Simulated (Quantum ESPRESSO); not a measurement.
# CsBr (Pm-3m): from the cell to the phonon bands

Wanted: phonon bands, density of states and zone-centre response of CsBr (Pm-3m).

Program: Quantum ESPRESSO 7.5. Level of theory: DFT PBE, scalar-relativistic, plane waves, PseudoDojo norm-conserving pseudopotentials. Results are calculated unless marked as measured.

This is a report of a sequence of runs, with most program output left out.

The database entry behind the starting cell differs from later determinations by our own check (0.1 to 0.3 % short, probably kX units), so it need not match the best structure at ambient conditions.

### 1. Starting point

It takes space group Pm-3m (No. 221, cubic). The conventional cell has a = 4.286 Å, b = 4.286 Å, c = 4.286 Å, α = 90.00°, β = 90.00°, γ = 90.00°. Nearest to Cs lie 8 Br at 3.71 Å. Nearest to Br lie 8 Cs at 3.71 Å. Farther neighbours and most contacts between anions are not listed.

### 2. A probe with smearing

A cheap run with smearing and empty bands tells whether the crystal has a gap, which decides between fixed occupations and smearing later on.

Input file probe.in:

```
&CONTROL
  calculation = 'scf'
  prefix      = 'x'
  outdir      = './tmp'
  pseudo_dir  = './pseudo'
  tprnfor     = .true.
  tstress     = .true.
  verbosity   = 'high'
/
&SYSTEM
  ibrav       = 0
  nat         = 2
  ntyp        = 2
  ecutwfc     = 55.0
  occupations = 'smearing'
  smearing    = 'gaussian'
  degauss     = 0.01
/
&ELECTRONS
  conv_thr         = 1.0d-07
  mixing_beta      = 0.7
  electron_maxstep = 100
/
ATOMIC_SPECIES
 Cs    132.9055  Cs.upf
 Br     79.9040  Br.upf
CELL_PARAMETERS angstrom
     4.286000000    0.000000000    0.000000000
     0.000000000    4.286000000    0.000000000
     0.000000000    0.000000000    4.286000000
ATOMIC_POSITIONS crystal
 Cs     0.000000000   0.000000000   0.000000000
 Br     0.500000000   0.500000000   0.500000000
K_POINTS automatic
 4 4 4 0 0 0
```

Launch:

```console
$ OMP_NUM_THREADS=1 mpirun -n 4 pw.x -nk 4 -in probe.in > probe.out
```

The job ended after 2.5 s (4 MPI ranks of Arm Neoverse V2, shared host).

Read from the output:

```
volume per atom   : 39.37 Å³
pressure          : 1.028 GPa
gap on the k-mesh : 4.526 eV
```

A gap of 4.5 eV opens on this mesh, so the crystal is taken as an insulator; the start stands at 1.0 GPa.

### 3. Relaxation

The relaxation runs at a cutoff a fifth above that of the response, since stress converges more slowly with the basis than frequencies do. Forces and stress are brought to rest with tight thresholds.

Input file relax.in:

```
&CONTROL
  calculation   = 'vc-relax'
  prefix        = 'x'
  outdir        = './tmp'
  pseudo_dir    = './pseudo'
  tprnfor       = .true.
  tstress       = .true.
  forc_conv_thr = 2.0d-05
  etot_conv_thr = 1.0d-07
  nstep         = 40
/
&SYSTEM
  ibrav       = 0
  nat         = 2
  ntyp        = 2
  ecutwfc     = 66
  occupations = 'fixed'
  nbnd        = 10
/
&ELECTRONS
  conv_thr         = 1.0d-11
  mixing_beta      = 0.7
  electron_maxstep = 100
/
&IONS
/
&CELL
  press_conv_thr = 0.2
/
ATOMIC_SPECIES
 Cs    132.9055  Cs.upf
 Br     79.9040  Br.upf
CELL_PARAMETERS angstrom
     4.286000000    0.000000000    0.000000000
     0.000000000    4.286000000    0.000000000
     0.000000000    0.000000000    4.286000000
ATOMIC_POSITIONS crystal
 Cs     0.000000000   0.000000000   0.000000000
 Br     0.500000000   0.500000000   0.500000000
K_POINTS automatic
 6 6 6 0 0 0
```

Launch:

```console
$ OMP_NUM_THREADS=1 mpirun -n 4 pw.x -nk 4 -in relax.in > relax.out
```

Wall time 41 s (4 MPI ranks).

Step by step:

```csv
step,energy less that of the first step (eV),largest force (eV/Å),pressure (GPa),volume (Å³)
1,0.0000,0.0000,1.02,78.73
2,-0.0025,0.0000,0.93,79.14
3,-0.0050,0.0000,0.84,79.60
4,-0.0083,0.0000,0.70,80.28
5,-0.0122,0.0000,0.51,81.32
6,-0.0159,0.0000,0.24,82.89
7,-0.0170,0.0000,0.02,84.32
8,-0.0170,0.0000,0.00,84.43
9,-0.0170,0.0000,0.00,84.43
10,-0.0170,0.0000,0.00,84.43
```

```csv
"conventional cell, symmetrised",before,after,change
a (Å),4.286,4.387,+2.4 %
b (Å),4.286,4.387,+2.4 %
c (Å),4.286,4.387,+2.4 %
volume (Å³/atom),39.37,42.22,+7.2 %
```

Final coordinates:

```
CELL_PARAMETERS angstrom
4.38704 0.00000 0.00000
0.00000 4.38704 0.00000
0.00000 0.00000 4.38704
ATOMIC_POSITIONS crystal
Cs 0.00000 0.00000 0.00000
Br 0.50000 0.50000 0.50000
```

The last row of the table of steps is pw.x's closing run on a basis chosen anew for the final cell, so its energy can jump.

This step gave:

```
volume per atom   : 42.22 Å³
pressure          : 0 GPa
gap on the k-mesh : 4.259 eV
```

The volume changes by +7.2 % from the cell with which this run began.

### 4. Ground state

The response is built on this ground state, so it is converged far tighter than an energy would need. With a gap, occupations are fixed, which also allows the response to an electric field.

Input file scf.in:

```
&CONTROL
  calculation = 'scf'
  prefix      = 'x'
  outdir      = './tmp'
  pseudo_dir  = './pseudo'
  tprnfor     = .true.
  tstress     = .true.
/
&SYSTEM
  ibrav       = 0
  nat         = 2
  ntyp        = 2
  ecutwfc     = 55.0
  occupations = 'fixed'
  nbnd        = 10
/
&ELECTRONS
  conv_thr         = 1.0d-12
  mixing_beta      = 0.7
  electron_maxstep = 100
/
ATOMIC_SPECIES
 Cs    132.9055  Cs.upf
 Br     79.9040  Br.upf
CELL_PARAMETERS angstrom
     4.387044756    0.000000000    0.000000000
     0.000000000    4.387044756    0.000000000
     0.000000000    0.000000000    4.387044756
ATOMIC_POSITIONS crystal
 Cs     0.000000000   0.000000000   0.000000000
 Br     0.500000000   0.500000000   0.500000000
K_POINTS automatic
 8 8 8 0 0 0
```

Launch:

```console
$ OMP_NUM_THREADS=1 mpirun -n 4 pw.x -nk 4 -in scf.in > scf.out
```

Elapsed: 7.3 s, on 4 MPI ranks.

This step gave:

```
pressure : 0.001 GPa
```

The cell stands at 0.001 GPa, close enough for phonons.

### 5. Phonons on a q mesh

Linear response treats each wavevector in the unit cell, with no supercell; the 4×4×4 mesh fixes the range of the force constants to be had.

Input file ph.in:

```
phonons
&INPUTPH
  prefix = 'x'
  outdir = './tmp'
  fildyn = 'x.dyn'
  tr2_ph = 1.0d-18
  epsil  = .true.
  ldisp  = .true.
  nq1    = 4
  nq2    = 4
  nq3    = 4
/
```

Launch:

```console
$ OMP_NUM_THREADS=1 mpirun -n 4 ph.x -nk 4 -in ph.in > ph.out
```

Wall time 34 min (4 MPI ranks); 2.3 h of CPU time.

This step gave:

| Quantity | Value |
| --- | --- |
| miss of the charge sum rule | 0.001470 e |
| largest acoustic frequency at the zone centre before the sum rule | -2.82 cm⁻¹ |
| highest optical zone-centre mode (no LO-TO term) | 55.08 cm⁻¹ |
| lowest optical zone-centre mode | 55.08 cm⁻¹ |
| mean high-frequency dielectric constant | 2.937 |
| largest Born charge in size (third of the trace) | 1.319 e |
| lowest mode on the q mesh (acoustic ones at the zone centre apart) | 18.89 cm⁻¹ |

Frequencies (cm⁻¹) at each irreducible wavevector; negative means imaginary. Frequencies by wavevector:

```csv
q (fractions),star,mode 1,mode 2,mode 3,mode 4,mode 5,mode 6
0 0 0,1,-2.82,-2.82,-2.82,55.08,55.08,55.08
0 0 0.25,6,18.89,18.89,44.87,51.44,51.44,95.47
0 0 -0.5,3,30.05,30.05,45.55,45.55,70.9,84.97
0 0.25 0.25,12,22.79,36.95,47.85,49.74,62.64,82.04
0 0.25 -0.5,12,28.1,42.73,43.34,56.79,63.32,76.72
0 -0.5 -0.5,3,26.01,39.63,49.92,49.92,69.41,69.41
0.25 0.25 0.25,8,39.31,39.31,49.03,60.69,60.69,72.69
0.25 0.25 -0.5,12,41.92,42.51,54.39,58.4,59.59,72.26
0.25 -0.5 -0.5,6,41.13,50.56,50.56,57.36,68.73,68.73
-0.5 -0.5 -0.5,1,51.1,51.1,51.1,68.1,68.1,68.1
```

Born charge (rows field, columns displacement), before the sum rule (e), principal values of the symmetric part by kind of site:

```csv
atom,atoms with these values,low,middle,high,mean
Cs1,1,1.32,1.32,1.32,1.32
Br2,1,-1.32,-1.32,-1.32,-1.32
```

In full for Br2:

```
-1.32  0.00  0.00
 0.00 -1.32  0.00
 0.00  0.00 -1.32
```

High-frequency dielectric tensor:

```
2.94 0.00 0.00
0.00 2.94 0.00
0.00 0.00 2.94
```

The acoustic modes at Γ come out as far as 2.8 cm⁻¹ from zero, where they should vanish, a small numerical error; the Born charges miss their sum rule by 0.0015 e, which is good.

### 6. Fourier transform to real space

The dynamical matrices of the mesh are Fourier-transformed to force constants in real space, after the long-range dipole part is taken out.

Input file q2r.in:

```
&INPUT
  fildyn = 'x.dyn'
  zasr   = 'simple'
  flfrc  = 'x.fc'
/
```

Launch:

```console
$ q2r.x < q2r.in > q2r.out
```

The job ended after 0.51 s (1 thread).

### 7. Interpolated phonon bands

From the force constants any wavevector is cheap; points of the mesh come back as solved, but for the sum rule and, in polar crystals, the LO-TO term at Γ; the rest is interpolation.

Input file matdyn.in:

```
&INPUT
  asr              = 'simple'
  flfrc            = 'x.fc'
  flfrq            = 'x.freq'
  flvec            = 'x.modes'
  q_in_band_form   = .true.
  q_in_cryst_coord = .true.
/
8
  0.0000000   0.0000000   0.0000000  12  ! GAMMA
  0.0000000   0.5000000   0.0000000  12  ! X
  0.5000000   0.5000000   0.0000000  12  ! M
  0.0000000   0.0000000   0.0000000  12  ! GAMMA
  0.5000000   0.5000000   0.5000000  12  ! R
  0.0000000   0.5000000   0.0000000   1  ! X
  0.5000000   0.5000000   0.5000000  12  ! R
  0.5000000   0.5000000   0.0000000   1  ! M
```

Launch:

```console
$ matdyn.x -in matdyn.in > matdyn.out
```

The job ended after 0.52 s (1 thread).

Read from the output:

| Item | Value |
| --- | --- |
| lowest frequency on the path | 0 cm⁻¹ |

Matdyn.x, sum rule simple. The phonon branches at the labelled points (cm⁻¹):

```csv
point,branch 1,branch 2,branch 3,branch 4,branch 5,branch 6
Γ,0,0,0,55,55,100
halfway,19,19,45,52,52,96
X,30,30,46,46,71,85
halfway,28,43,44,57,63,77
M,26,40,50,50,69,69
halfway,23,37,48,50,63,82
Γ,0,0,0,55,55,100
halfway,39,39,49,61,61,73
R,51,51,51,68,68,68
halfway,42,43,54,58,60,72
X,30,30,46,46,71,85
jump to R,51,51,51,68,68,68
halfway,41,51,51,57,69,69
M,26,40,50,50,69,69
```

All branches are real along the path.

### 8. Density of states

Sums over the zone need many more wavevectors than were solved, so the interpolation is sampled on a dense mesh.

Input file matdyn.in:

```
&INPUT
  asr    = 'simple'
  flfrc  = 'x.fc'
  dos    = .true.
  fldos  = 'x.dos'
  nk1    = 10
  nk2    = 10
  nk3    = 10
  deltaE = 0.3
/
```

Launch:

```console
$ matdyn.x -in matdyn.in > matdyn.out
```

Elapsed: 1.2 s, on 1 thread.

Read from the output:

| Property | Result |
| --- | --- |
| share of modes beyond 3i cm⁻¹ on the dense interpolated mesh | 0 |
| zero-point energy per atom | 9.71 meV |
| heat capacity at 300 K | 24.80 J/(mol atoms K) |
| vibrational entropy at 300 K | 60.95 J/(mol atoms K) |

The phonon density of states has structure finer than the step of the table below, so its rows give means over 2.5 cm⁻¹, whole bins alone (the curve runs from 0 to 99.6 cm⁻¹). Peaks (cm⁻¹: height): total 29.40: 0.111, 49.80: 0.197, 52.20: 0.229, 55.80: 0.228, 63.60: 0.134, 68.40: 0.126; Br 48.00: 0.0861, 55.80: 0.127, 63.60: 0.0892, 68.40: 0.112; Cs 29.40: 0.100, 49.80: 0.124, 51.60: 0.146, 55.80: 0.102, 63.00: 0.0462.

Tetrahedra. The phonon density of states by wavenumber; means over each step; values in 1/cm⁻¹/cell:

```csv
wavenumber (cm⁻¹),total,Br,Cs
2.5,1.4e-4,5.1e-5,8.5e-5
5.0,5.3e-4,1.9e-4,3.3e-4
7.5,0.00127,4.6e-4,8.1e-4
10.0,0.00293,0.00105,0.00188
12.5,0.00454,0.00159,0.00296
15.0,0.00713,0.00242,0.00472
17.5,0.0115,0.00374,0.00779
20.0,0.0180,0.00553,0.0125
22.5,0.0266,0.00747,0.0191
25.0,0.0402,0.00946,0.0307
27.5,0.0822,0.0112,0.0710
30.0,0.103,0.0101,0.0929
32.5,0.0741,0.00806,0.0660
35.0,0.0665,0.00775,0.0588
37.5,0.0710,0.00794,0.0631
40.0,0.0742,0.0131,0.0612
42.5,0.0891,0.0337,0.0554
45.0,0.122,0.0511,0.0710
47.5,0.159,0.0830,0.0761
50.0,0.166,0.0714,0.0951
52.5,0.207,0.0862,0.121
55.0,0.199,0.111,0.0884
57.5,0.0881,0.0577,0.0305
60.0,0.0793,0.0510,0.0283
62.5,0.119,0.0745,0.0447
65.0,0.0985,0.0686,0.0299
67.5,0.103,0.0881,0.0151
70.0,0.0879,0.0816,0.00627
72.5,0.0544,0.0517,0.00262
75.0,0.0418,0.0390,0.00278
77.5,0.0359,0.0325,0.00338
80.0,0.0336,0.0295,0.00416
82.5,0.0312,0.0263,0.00484
85.0,0.0281,0.0228,0.00534
87.5,0.0207,0.0155,0.00520
90.0,0.0162,0.0114,0.00476
92.5,0.0130,0.00882,0.00423
95.0,0.00972,0.00636,0.00336
97.5,0.00548,0.00350,0.00198
```

Harmonic thermodynamic functions per atom, summed over the density of states scaled to three modes an atom; melting is ignored. Thermodynamic functions:

```csv
T (K),F_vib (meV/atom),S (J/mol-atom/K),C_V (J/mol-atom/K)
0,9.71,0,0
50,5.84,18.57,20.53
100,-8.18,34.11,23.7
200,-53.2,50.93,24.62
300,-111.5,60.95,24.8
400,-178.6,68.1,24.86
500,-252.1,73.65,24.89
600,-330.9,78.19,24.91
700,-414,82.03,24.92
800,-500.8,85.36,24.92
900,-590.8,88.3,24.93
1000,-683.7,90.92,24.93
```

At 300 K the heat capacity has reached 99 % of the Dulong-Petit value.

### 9. Zone-centre analysis

A rigid shift of the crystal must cost nothing, but grids and finite bases break this; the acoustic sum rule is imposed before the matrix is diagonalised again. With Born charges the intensities follow, and the static dielectric tensor.

Input file dynmat.in:

```
&INPUT
  fildyn = 'x.dyn1'
  asr    = 'simple'
  fileig = 'dynmat.eig'
  lperm  = .true.
/
```

Launch:

```console
$ dynmat.x -in dynmat.in > dynmat.out
```

Elapsed: 0.45 s, on 1 thread.

Numbers from this step:

```
highest optical zone-centre mode (no LO-TO term) : 55.14 cm⁻¹
lowest optical zone-centre mode                  : 55.14 cm⁻¹
mean static dielectric constant                  : 9.614
```

Unit eigenvectors of the mass-weighted matrix after the sum rule; no LO-TO term. Modes at Γ, with each element's share of the kinetic energy:

```csv
mode,frequency (cm⁻¹),symmetry,Cs %,Br %
1,0.0,acoustic,62,38
2,0.0,acoustic,62,38
3,0.0,acoustic,62,38
4,55.1,T1u,38,62
5,55.1,T1u,38,62
6,55.1,T1u,38,62
```

Displacements in mode 5 (55.1 cm⁻¹), the largest set to 1:
```
Cs1  0.00  0.00 -0.60
Br2  0.00  0.00  1.00
```

Degenerate modes summed, no LO-TO term. Lines of the infrared spectrum (strongest = 100):

```csv
position (cm⁻¹),lines merged,label,"IR intensity, relative"
55,3,T1u,100
```

Static dielectric tensor (ions relaxed, fixed cell):

```
9.61 0.00 0.00
0.00 9.61 0.00
0.00 0.00 9.61
```

The rule moves no optical mode by more than 0.1 cm⁻¹.

### 10. Check by a frozen phonon

The atoms are moved along one mode, by 0.015 Å at most in any Cartesian component, and the restoring forces give its frequency without the response code: a check of the response kernel of this functional.

Input file frozen.in:

```
&CONTROL
  calculation = 'scf'
  prefix      = 'x'
  outdir      = './tmp'
  pseudo_dir  = './pseudo'
  tprnfor     = .true.
/
&SYSTEM
  ibrav       = 0
  nat         = 2
  ntyp        = 2
  ecutwfc     = 55.0
  occupations = 'fixed'
  nbnd        = 10
/
&ELECTRONS
  conv_thr         = 1.0d-11
  mixing_beta      = 0.7
  electron_maxstep = 100
/
ATOMIC_SPECIES
 Cs    132.9055  Cs.upf
 Br     79.9040  Br.upf
CELL_PARAMETERS angstrom
     4.387044756    0.000000000    0.000000000
     0.000000000    4.387044756    0.000000000
     0.000000000    0.000000000    4.387044756
ATOMIC_POSITIONS crystal
 Cs     0.000000000  -0.002055695   0.000000000
 Br     0.500000000   0.503419158   0.500000000
K_POINTS automatic
 8 8 8 0 0 0
```

Launch:

```console
$ OMP_NUM_THREADS=1 mpirun -n 4 pw.x -nk 4 -in frozen.in > frozen.out
```

The job ended after 12 s (4 MPI ranks; 47 s of CPU time).

Numbers from this step:

| Property | Result |
| --- | --- |
| frequency from the forces | 55.1 cm⁻¹ |
| frequency from linear response | 55.1 cm⁻¹ |

The forces give 55.1 cm⁻¹ against 55.1 cm⁻¹ from linear response after the sum rule.

### 11. Sum rules set otherwise: a sum rule for molecules or wires on a crystal

This rule also removes rotations, which suits wires and not a crystal; it is tried to see the harm.

Input file dynmat.in:

```
&INPUT
  fildyn = 'x.dyn1'
  asr    = 'one-dim'
  fileig = 'dynmat.eig'
  lperm  = .true.
/
```

Launch:

```console
$ dynmat.x -in dynmat.in > dynmat.out
```

Run time: 0.45 s. Hardware: 1 thread.

The run ended normally, but on settings that are not sound.

The fault: a sum rule for molecules or wires on a crystal; 1 optical mode is projected out to zero frequency, as if it were a rotation, and the static dielectric tensor is spoilt.

For a crystal the rule has to be 'simple' or 'crystal'.

Zone-centre frequencies as printed; negative means imaginary. Modes:

```csv
mode,frequency (cm⁻¹)
1,0
2,0
3,0
4,0
5,55.06
6,55.06
```

### 12. Modes along a direction of q (1 0 0)

A longitudinal polar mode sets up a macroscopic field that stiffens it; the term hangs on the direction from which q goes to zero.

Input file dynmat.in:

```
&INPUT
  fildyn = 'x.dyn1'
  asr    = 'simple'
  fileig = 'dynmat.eig'
  q(1)   = 1.0
  q(2)   = 0.0
  q(3)   = 0.0
/
```

Launch:

```console
$ dynmat.x -in dynmat.in > dynmat.out
```

Elapsed: 0.45 s, on 1 thread.

Numbers from this step:

- highest mode moved by the LO-TO term: 99.77 cm⁻¹

Zone-centre frequencies as printed; negative means imaginary. Modes:

```csv
mode,frequency (cm⁻¹)
1,0
2,0
3,0
4,55.14
5,55.14
6,99.77
```

The field moves one mode, from 55 to 100 cm⁻¹; the others stay.

(Continued in part 2 of 2.)

[Host names and launcher messages were left out of these logs when they were recorded.]

[Logs are printed without paths, hosts, clocks, repeated set-up lines and the standing remarks that a program may print on its own settings, such as how far it seeks lower states.]

[Hosts, paths, dates, database ids (printed as entryN), source tags and the programs' standing remarks are cut or masked in the printed files.]
